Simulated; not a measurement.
# A failed many-body run on GeSe (Pnma)

Aim: the G0W0 gap of GeSe (Pnma). The first input has a fault.

Main program and level: unnamed code; G0W0 on PBE, plane waves, PAW.

The database entry behind the starting cell differs from later determinations by our own check (about 0.3 % short), so it need not match the best structure at ambient conditions.

## (1) The structure

It takes space group Pnma (No. 62, orthorhombic). The conventional cell has a = 10.790 Å, b = 3.820 Å, c = 4.380 Å, α = 90.00°, β = 90.00°, γ = 90.00°. Ge has 3 Se at 2.54 to 2.58 Å nearest. Nearest to Se lie 3 Ge at 2.54 to 2.58 Å. Farther neighbours and most contacts between anions are not listed.

The cell and positions come from the Crystallography Open Database and are kept as given unless a step says otherwise. The default PAW set here is soft_2. Its files were made with PBE.

## (2) First try

Input file input.yaml:

```yaml
crystal:
  lattice:
    - [10.79, 0.0, 0.0]
    - [0.0, 3.82, 0.0]
    - [0.0, 0.0, 4.38]
  atoms:
    - { symbol: Ge, position: [0.121, 0.75, 0.894] }
    - { symbol: Ge, position: [0.621, 0.75, 0.606] }
    - { symbol: Ge, position: [0.379, 0.25, 0.394] }
    - { symbol: Ge, position: [0.879, 0.25, 0.106] }
    - { symbol: Se, position: [0.852, 0.75, 0.497] }
    - { symbol: Se, position: [0.352, 0.75, 0.003] }
    - { symbol: Se, position: [0.648, 0.25, 0.997] }
    - { symbol: Se, position: [0.148, 0.25, 0.503] }
kpoints:
  mp_grid: { grid: [2, 4, 4] }
hamiltonian:
  xc: pbe
scf:
  occupations: { method: fixed }
gw:
  n_empty_bands: 293
  ecut_chi: 10
  qp_bands: [v2, c2]
  qp_kpoints: band_edges
  screening: { model: contour_deformation }
```

Started as:

```bash
> dft run input.yaml --threads 3 --pin off --max-ram 92160MiB --backend cuda --events-out ev --progress --plain --runs-dir out --devices 1 --max-vram 13GiB
```

Numbers of over 12 decimals in the logs are rounded to 6 here.

Log:

```text
GPUs: using 1 of 1 available (devices: 1).
Engine: dft, x86_64-unknown-linux-gnu
Pseudopotentials: kind: paw
Pseudopotential: Ge, paw, valence charge 14, recommended cutoff 420 eV (normal), Ge.paw
Pseudopotential: Se, paw, valence charge 16, recommended cutoff 420 eV (normal), Se.paw
Functional definition: PBE
  parameter kappa = 0.804
  parameter beta = 0.066725
  exchange = pbe_x(kappa = kappa, mu = beta*pi^2/3)
  correlation = pbe_c(beta = beta)
device memory: the entry about to start is reckoned to put 3.3 GiB on a device that reports 50.1 GiB free (of which the cap on the GPU budget leaves the run 13.0 GiB)
GPU FFT provider: cuFFT
GPU libraries: cuBLAS 13.8.2, cuFFT 12.4.0, cuSOLVER 12.3.4
Crystal: 8 atoms, lattice volume = 180.534 Å³
Basis set: ecut = 420 eV, 3547 PW (Γ)
Bands: 72, of which v1, the nominal top of the filled ones, is band 60 counted from 1 (59 counted from 0)
Symmetry: 8 space group operations
Space group: Pnma (ITA 62), of the structure as read, at distance tolerance 5.7e-5 Å
k-points: 18 of 32
Non-local potential: Ge, projectors of the file, l = 0: 2, l = 1: 2, l = 2: 3, l = 3: 1
Non-local potential: Se, projectors of the file, l = 0: 2, l = 1: 2, l = 2: 3, l = 3: 1
PAW form: soft (Blöchl's): semilocal exchange-correlation on the pseudo side does not see the compensation charge
PAW one-centre angular grid: Ge, 590 points (default); XC on 64 Gauss nodes
PAW one-centre angular grid: Se, 590 points (default); XC on 64 Gauss nodes
Initial density: superposition of atomic densities (neutral atoms: chi_scale 0, normalization atom), corrected by the library's trained network
Initial wavefunctions: pseudopotential atomic-orbital guess
GPU buffer pool allocated for 60750 grid points (all kernels)
GPU transforms: local potential and band sums: pruned to the plane-wave sphere, on 75×25×30
Functional: x = pbe(κ = 0.804, μ = 0.219515), c = pbe(β = 0.066725)
SCF iter   1: F=—  HF=-39057.960856 eV  |F-HF|=—  |Δ(HF+E_count)|=         —  Δρ=1.20e-3  dr2=2.92e-3  ethr=1.77e-3  ⟨swp⟩=4.7  Hψ=3907  notcnv=0  defer=169
preconditioner: auto → Resta (q_TF=auto, 2.549 Å⁻¹)  ε∞=2.7  [insulator: Δε(μ)=0.725 eV  Ē_g=18.729 eV  n_scr=56 (ndim 8)  ℏωp=24.7 eV  f_vac=0.000  ε∞_Penn≈2.7]
SCF iter   2: F=—  HF=-39057.959407 eV  |F-HF|=—  |Δ(HF+E_count)|=   1.45e-3  Δρ=6.62e-4  dr2=6.73e-4  ethr=2.43e-6  ⟨swp⟩=2.0  Hψ=2616  notcnv=0  defer=174
SCF iter   3: F=—  HF=-39057.959946 eV  |F-HF|=—  |Δ(HF+E_count)|=   5.40e-4  Δρ=1.82e-4  dr2=5.09e-5  ethr=5.60e-7  ⟨swp⟩=2.1  Hψ=2318  notcnv=0  defer=174
SCF iter   4: F=—  HF=-39057.959953 eV  |F-HF|=—  |Δ(HF+E_count)|=   7.09e-6  Δρ=7.34e-5  dr2=9.99e-6  ethr=4.24e-8  ⟨swp⟩=2.0  Hψ=2274  notcnv=0  defer=102
SCF iter   5: F=—  HF=-39057.959961 eV  |F-HF|=—  |Δ(HF+E_count)|=   7.28e-6  Δρ=2.01e-5  dr2=6.67e-7  ethr=8.32e-9  ⟨swp⟩=2.0  Hψ=1546  notcnv=0  defer=102
SCF iter   6: F=-39057.959961 eV  HF=-39057.959961 eV  |F-HF|=2.80e-8  |Δ(HF+E_count)|=   6.91e-7  Δρ=8.03e-6  dr2=8.71e-8  ethr=8.33e-11  ⟨swp⟩=8.4  Hψ=4827  notcnv=0
SCF 1 converged in 6 iterations: F = -39057.959961 eV  dr2 = 8.71e-8
[...]
device memory: the entry about to start is reckoned to put 4.1 GiB (of the 4.2 GiB reckoned in all, the device holds 0.1 GiB already) on a device that reports 49.9 GiB free (of which the cap on the GPU budget leaves the run 12.9 GiB)
NSCF: frozen V_eff on 18 k-points
[...]
device memory: the entry about to start is reckoned to put 4.8 GiB on a device that reports 50.2 GiB free (of which the cap on the GPU budget leaves the run 13.0 GiB)
NSCF: frozen V_eff on 18 k-points
G₀W₀ screening: q 1/18
[... further progress lines ...]
SCF converged after 6 iterations
Free energy (F): -39057.959961 eV
Harris-Foulkes:  -39057.959961 eV  (|F-HF|=2.80e-8)
Internal energy: -39057.959961 eV  (E = F + TS)
E sigma→0 (E₀):  -39057.959961 eV
Fermi energy:    8.793721 eV
--- Per-component energies (eV) ---
  E_band       = -2051.183854
  E_kinetic    = 913.896568
  E_local      = -18633.190185  (includes V_loc(G=0)·N_el)
  E_nonlocal   = -725.059171
  E_hartree    = 8692.323330
  E_xc         = -719.331544
  E_vxc        = -650.568595  (∫ρ·V_xc dr)
  E_paw        = -15705.687457  (= ΣΔE_a)
  E_vpaw       = -340.895308  (= ΣTr[D̂ρ^β])
  E_aug_tail   = -0.001201  (compensation charges beyond the density's cutoff)
  E_ewald      = -12880.910302
  E_smearing   = -0.000000  (= −TS)
  E_closure    = 0.000000  (closes the sum)
  Σ components = -39057.959961   (vs F -39057.959961, Δ=0.00e0)
--- Band table (eV; the first three rows and the last of 18) ---
  k-point 0: bands = [... 56 lower, 7.5557, 7.7794, 8.0614, 8.7937, 9.5286, 11.5444, 11.6368, 11.6587, ... 8 higher]
  k-point 1: bands = [... 56 lower, 7.5078, 7.8733, 8.5459, 8.6624, 9.9320, 10.4118, 10.9888, 11.2972, ... 8 higher]
  k-point 2: bands = [... 56 lower, 7.8805, 7.8805, 8.4950, 8.4950, 10.2372, 10.2372, 10.9857, 10.9857, ... 8 higher]
  k-point 17: bands = [... 56 lower, 7.3853, 7.3853, 7.3853, 7.3853, 11.4481, 11.4481, 11.4481, 11.4481, ... 8 higher]
--- G₀W₀: contour deformation, 7 samples at zero and on the imaginary axis and 1 off it, 32 q-points, 293 empty bands' worth ---
  eigenvalues of the whole cell's RPA ε∞ on this k-mesh (on a slab, of 1 + 4πα/V) = 15.1335, 15.9759, 23.3968; static W/v taken at q = 0 is 0.057474
  bands read: the sum over 353 bands ends inside a degenerate multiplet in 14 slots, whose members it reads at an even weight; the widest, k=15: bands 353 to 356 (counted from 1) at 1/4 each
  gw.qp_kpoints: band_edges: 11 of 18 stored k-points solved, in 1 pass; an edge of the gap read off the rows below is read off those points alone
    valence top: of the k-points left out ik 10 came nearest to being solved in a further pass, in band 59 (counted from 1, as in the quasiparticle table): it holds the edge there only if its correction is more favourable than any solved in that band by at least 0.462 eV; those differ by 0.229 eV
    conduction bottom: of the k-points left out ik 5 came nearest to being solved in a further pass, in band 62 (counted from 1, as in the quasiparticle table): it holds the edge there only if its correction is more favourable than any solved in that band by at least 1.032 eV; those differ by 0.205 eV
    ik  band        ε_KS         Σx   Σc(E_QP)       V_xc       Z   E_QP_lin       E_QP  E_QP is
     0    59      8.0614   -16.3148     2.1819   -14.3697  0.7877     8.2973     8.2983  root
     0    60      8.7937   -16.4935     1.7945   -15.0888  0.7976     9.1817     9.1835  root
     0    61      9.5286    -8.6635    -2.7482   -12.1042  0.8048    10.2291    10.2212  root
     0    62     11.5444    -7.9055    -3.3542   -11.9070  0.7933    12.2007    12.1917  root
     1    59      8.5459   -16.6621     1.8564   -15.1857  0.7966     8.9241     8.9259  root
     1    60      8.6624   -16.4026     1.6965   -15.1380  0.7983     9.0921     9.0942  root
     1    61      9.9320    -8.7047    -2.8854   -12.3092  0.8027    10.6612    10.6511  root
     1    62     10.4118    -9.4416    -2.8820   -13.1510  0.8030    11.2503    11.2392  root
     2    59      8.4950   -15.7455     1.4073   -14.7829  0.7993     8.9375     8.9396  root
     2    60      8.4950   -15.7455     1.4073   -14.7829  0.7993     8.9375     8.9396  root
     2    61     10.2372    -9.9019    -2.6240   -13.3262  0.8037    11.0471    11.0375  root
     2    62     10.2372    -9.9019    -2.6240   -13.3262  0.8037    11.0471    11.0375  root
     3    59      8.1167   -15.9068     1.9612   -14.2558  0.7909     8.4255     8.4269  root
     3    60      8.3110   -16.2172     1.7978   -14.8399  0.7967     8.7294     8.7316  root
[...]
12    62     10.4242    -9.1919    -2.9251   -12.8593  0.8002    11.1771    11.1666  root
    15    59      7.2763   -15.5597     2.0712   -13.7629  0.7843     7.5494     7.5507  root
    15    60      7.2763   -15.5597     2.0712   -13.7629  0.7843     7.5494     7.5507  root
    15    61     10.3731    -9.3487    -2.8986   -12.9991  0.8017    11.1348    11.1249  root
    15    62     10.3731    -9.3487    -2.8986   -12.9991  0.8017    11.1348    11.1249  root
```

Wall time 28 s (1 × NVIDIA H100 80GB HBM3 (shared by 6 runs) with 3 threads of AMD EPYC 7R13 (Zen 3), shared host); peak memory 1.6 GiB.

**What went wrong?**

The run ended normally, though the input holds a fault or crude settings.

The fault: screening cutoff of 10 eV. Nearly all local fields and short-range correlation are left out.

It printed a gap of 1.04 eV, which is an artefact of the settings.

## (3) A better input

Now the one-shot GW correction: screening in the RPA, then the self-energy of the levels asked for.

Changes to input.yaml since step 2:

```diff
@@ -21,4 +21,4 @@
 gw:
-  n_empty_bands: 293
-  ecut_chi: 10
+  n_empty_bands: 498
+  ecut_chi: 114
   qp_bands: [v2, c2]
```

Log:

```text
GPUs: using 1 of 1 available (devices: 1).
[...]
GPU FFT provider: cuFFT
GPU libraries: cuBLAS 13.8.2, cuFFT 12.4.0, cuSOLVER 12.3.4
Crystal: 8 atoms, lattice volume = 180.534 Å³
Basis set: ecut = 420 eV, 3547 PW (Γ)
Bands: 72, of which v1, the nominal top of the filled ones, is band 60 counted from 1 (59 counted from 0)
[... 1 set-up line as in the run before ...]
[...]
k-points: 18 of 32
[...]
GPU buffer pool allocated for 60750 grid points (all kernels)
[...]
SCF iter   1: F=—  HF=-39057.960856 eV  |F-HF|=—  |Δ(HF+E_count)|=         —  Δρ=1.20e-3  dr2=2.92e-3  ethr=1.77e-3  ⟨swp⟩=4.7  Hψ=3907  notcnv=0  defer=169
[...]
SCF iter   6: F=-39057.959961 eV  HF=-39057.959961 eV  |F-HF|=2.80e-8  |Δ(HF+E_count)|=   6.91e-7  Δρ=8.03e-6  dr2=8.71e-8  ethr=8.33e-11  ⟨swp⟩=8.4  Hψ=4827  notcnv=0
SCF 1 converged in 6 iterations: F = -39057.959961 eV  dr2 = 8.71e-8
[...]
0    59      8.0614   -16.3148     1.5029   -14.3697  0.7445     7.6150     7.6194  root
     0    60      8.7937   -16.4935     1.0301   -15.0888  0.7542     8.4170     8.4192  root
     0    61      9.5286    -8.6635    -3.4521   -12.1042  0.7721     9.5173     9.5173  root
     0    62     11.5444    -7.9055    -4.0351   -11.9070  0.7630    11.5108    11.5108  root
     1    59      8.5459   -16.6621     1.1032   -15.1857  0.7529     8.1703     8.1726  root
     1    60      8.6624   -16.4026     0.9159   -15.1380  0.7540     8.3118     8.3136  root
     1    61      9.9320    -8.7047    -3.5874   -12.3092  0.7703     9.9490     9.9490  root
     1    62     10.4118    -9.4416    -3.6533   -13.1510  0.7701    10.4679    10.4679  root
[...]
15    59      7.2763   -15.5597     1.3645   -13.7629  0.7418     6.8394     6.8440  root
    15    60      7.2763   -15.5597     1.3645   -13.7629  0.7418     6.8394     6.8440  root
    15    61     10.3731    -9.3487    -3.6209   -12.9991  0.7678    10.4026    10.4026  root
    15    62     10.3731    -9.3487    -3.6209   -12.9991  0.7678    10.4026    10.4026  root
[key lines of the parts left out:]
SCF converged after 6 iterations
Free energy (F): -39057.959961 eV
Fermi energy:    8.793721 eV
```

Run time: 36 s. Hardware: 1 × NVIDIA H100 80GB HBM3 (shared by 6 runs) with 3 threads; peak memory 2.5 GiB; 59 s of CPU time.

Numbers from this step:

```yaml
bands_summed: 558
rpa_eps_infinity_on_this_mesh_eigenvalues: 13.16, 14.10, 21.59
plane_waves_in_the_screening_matrix: 507
q_points_in_the_mesh: 32
g0w0_gap_on_the_mesh: 1.098 eV
k_of_the_valence_top: 0, 0, 0
k_of_the_conduction_bottom: 0, 0, 0
starting_gap_on_the_mesh: 0.7349 eV
z_at_the_valence_top: 0.7542
z_at_the_conduction_bottom: 0.7721
least_direct_g0w0_gap_on_the_computed_points: 1.098 eV
```

The gap on the mesh goes from 0.73 eV to 1.10 eV, a correction of +0.36 eV. Between the two edge states, bare exchange in place of the xc potential would open the gap by 4.85 eV, and correlation takes back 4.48 eV.

## (4) Summary of results

| Quantity | Value |
| --- | --- |
| first try | converged after 28 s |
| better run | G0W0 gap on the mesh 1.10 eV (2×4×4 mesh, 498 empty bands, screening to 114 eV) |

**Reading.** The second run differs in: empty bands and screening cutoff (eV). Bands and cutoff are finite, so the gap is not at the basis limit. The miss can reach some tenths of an eV and take either sign; the mesh is an error of its own. The 2×4×4 mesh is coarse for this cell (its supercell is 15 Å along the shortest edge). The RPA ε∞ on it, from the PBE start, is 13.16, 14.10 and 21.59; such meshes misread the long-range screening, most where the gap is narrow. The many-body steps are scalar-relativistic: spin-orbit coupling is not in them.

[Paths, hosts, dates, memory and timing lines, banners, echoed tables and standing remarks are left out of the program output.]

[Logs are printed without paths, hosts, clocks, repeated set-up lines and the standing remarks that a program may print on its own settings, such as how far it seeks lower states.]

[Runs of the session that timed out or met a known fault of the program may be left out.]

[Cells called generated may have been cut or substituted from an entry of the Crystallography Open Database or the Materials Project.]

[Hosts, paths, dates, database ids (printed as entryN), source tags and the programs' standing remarks are cut or masked in the printed files.]
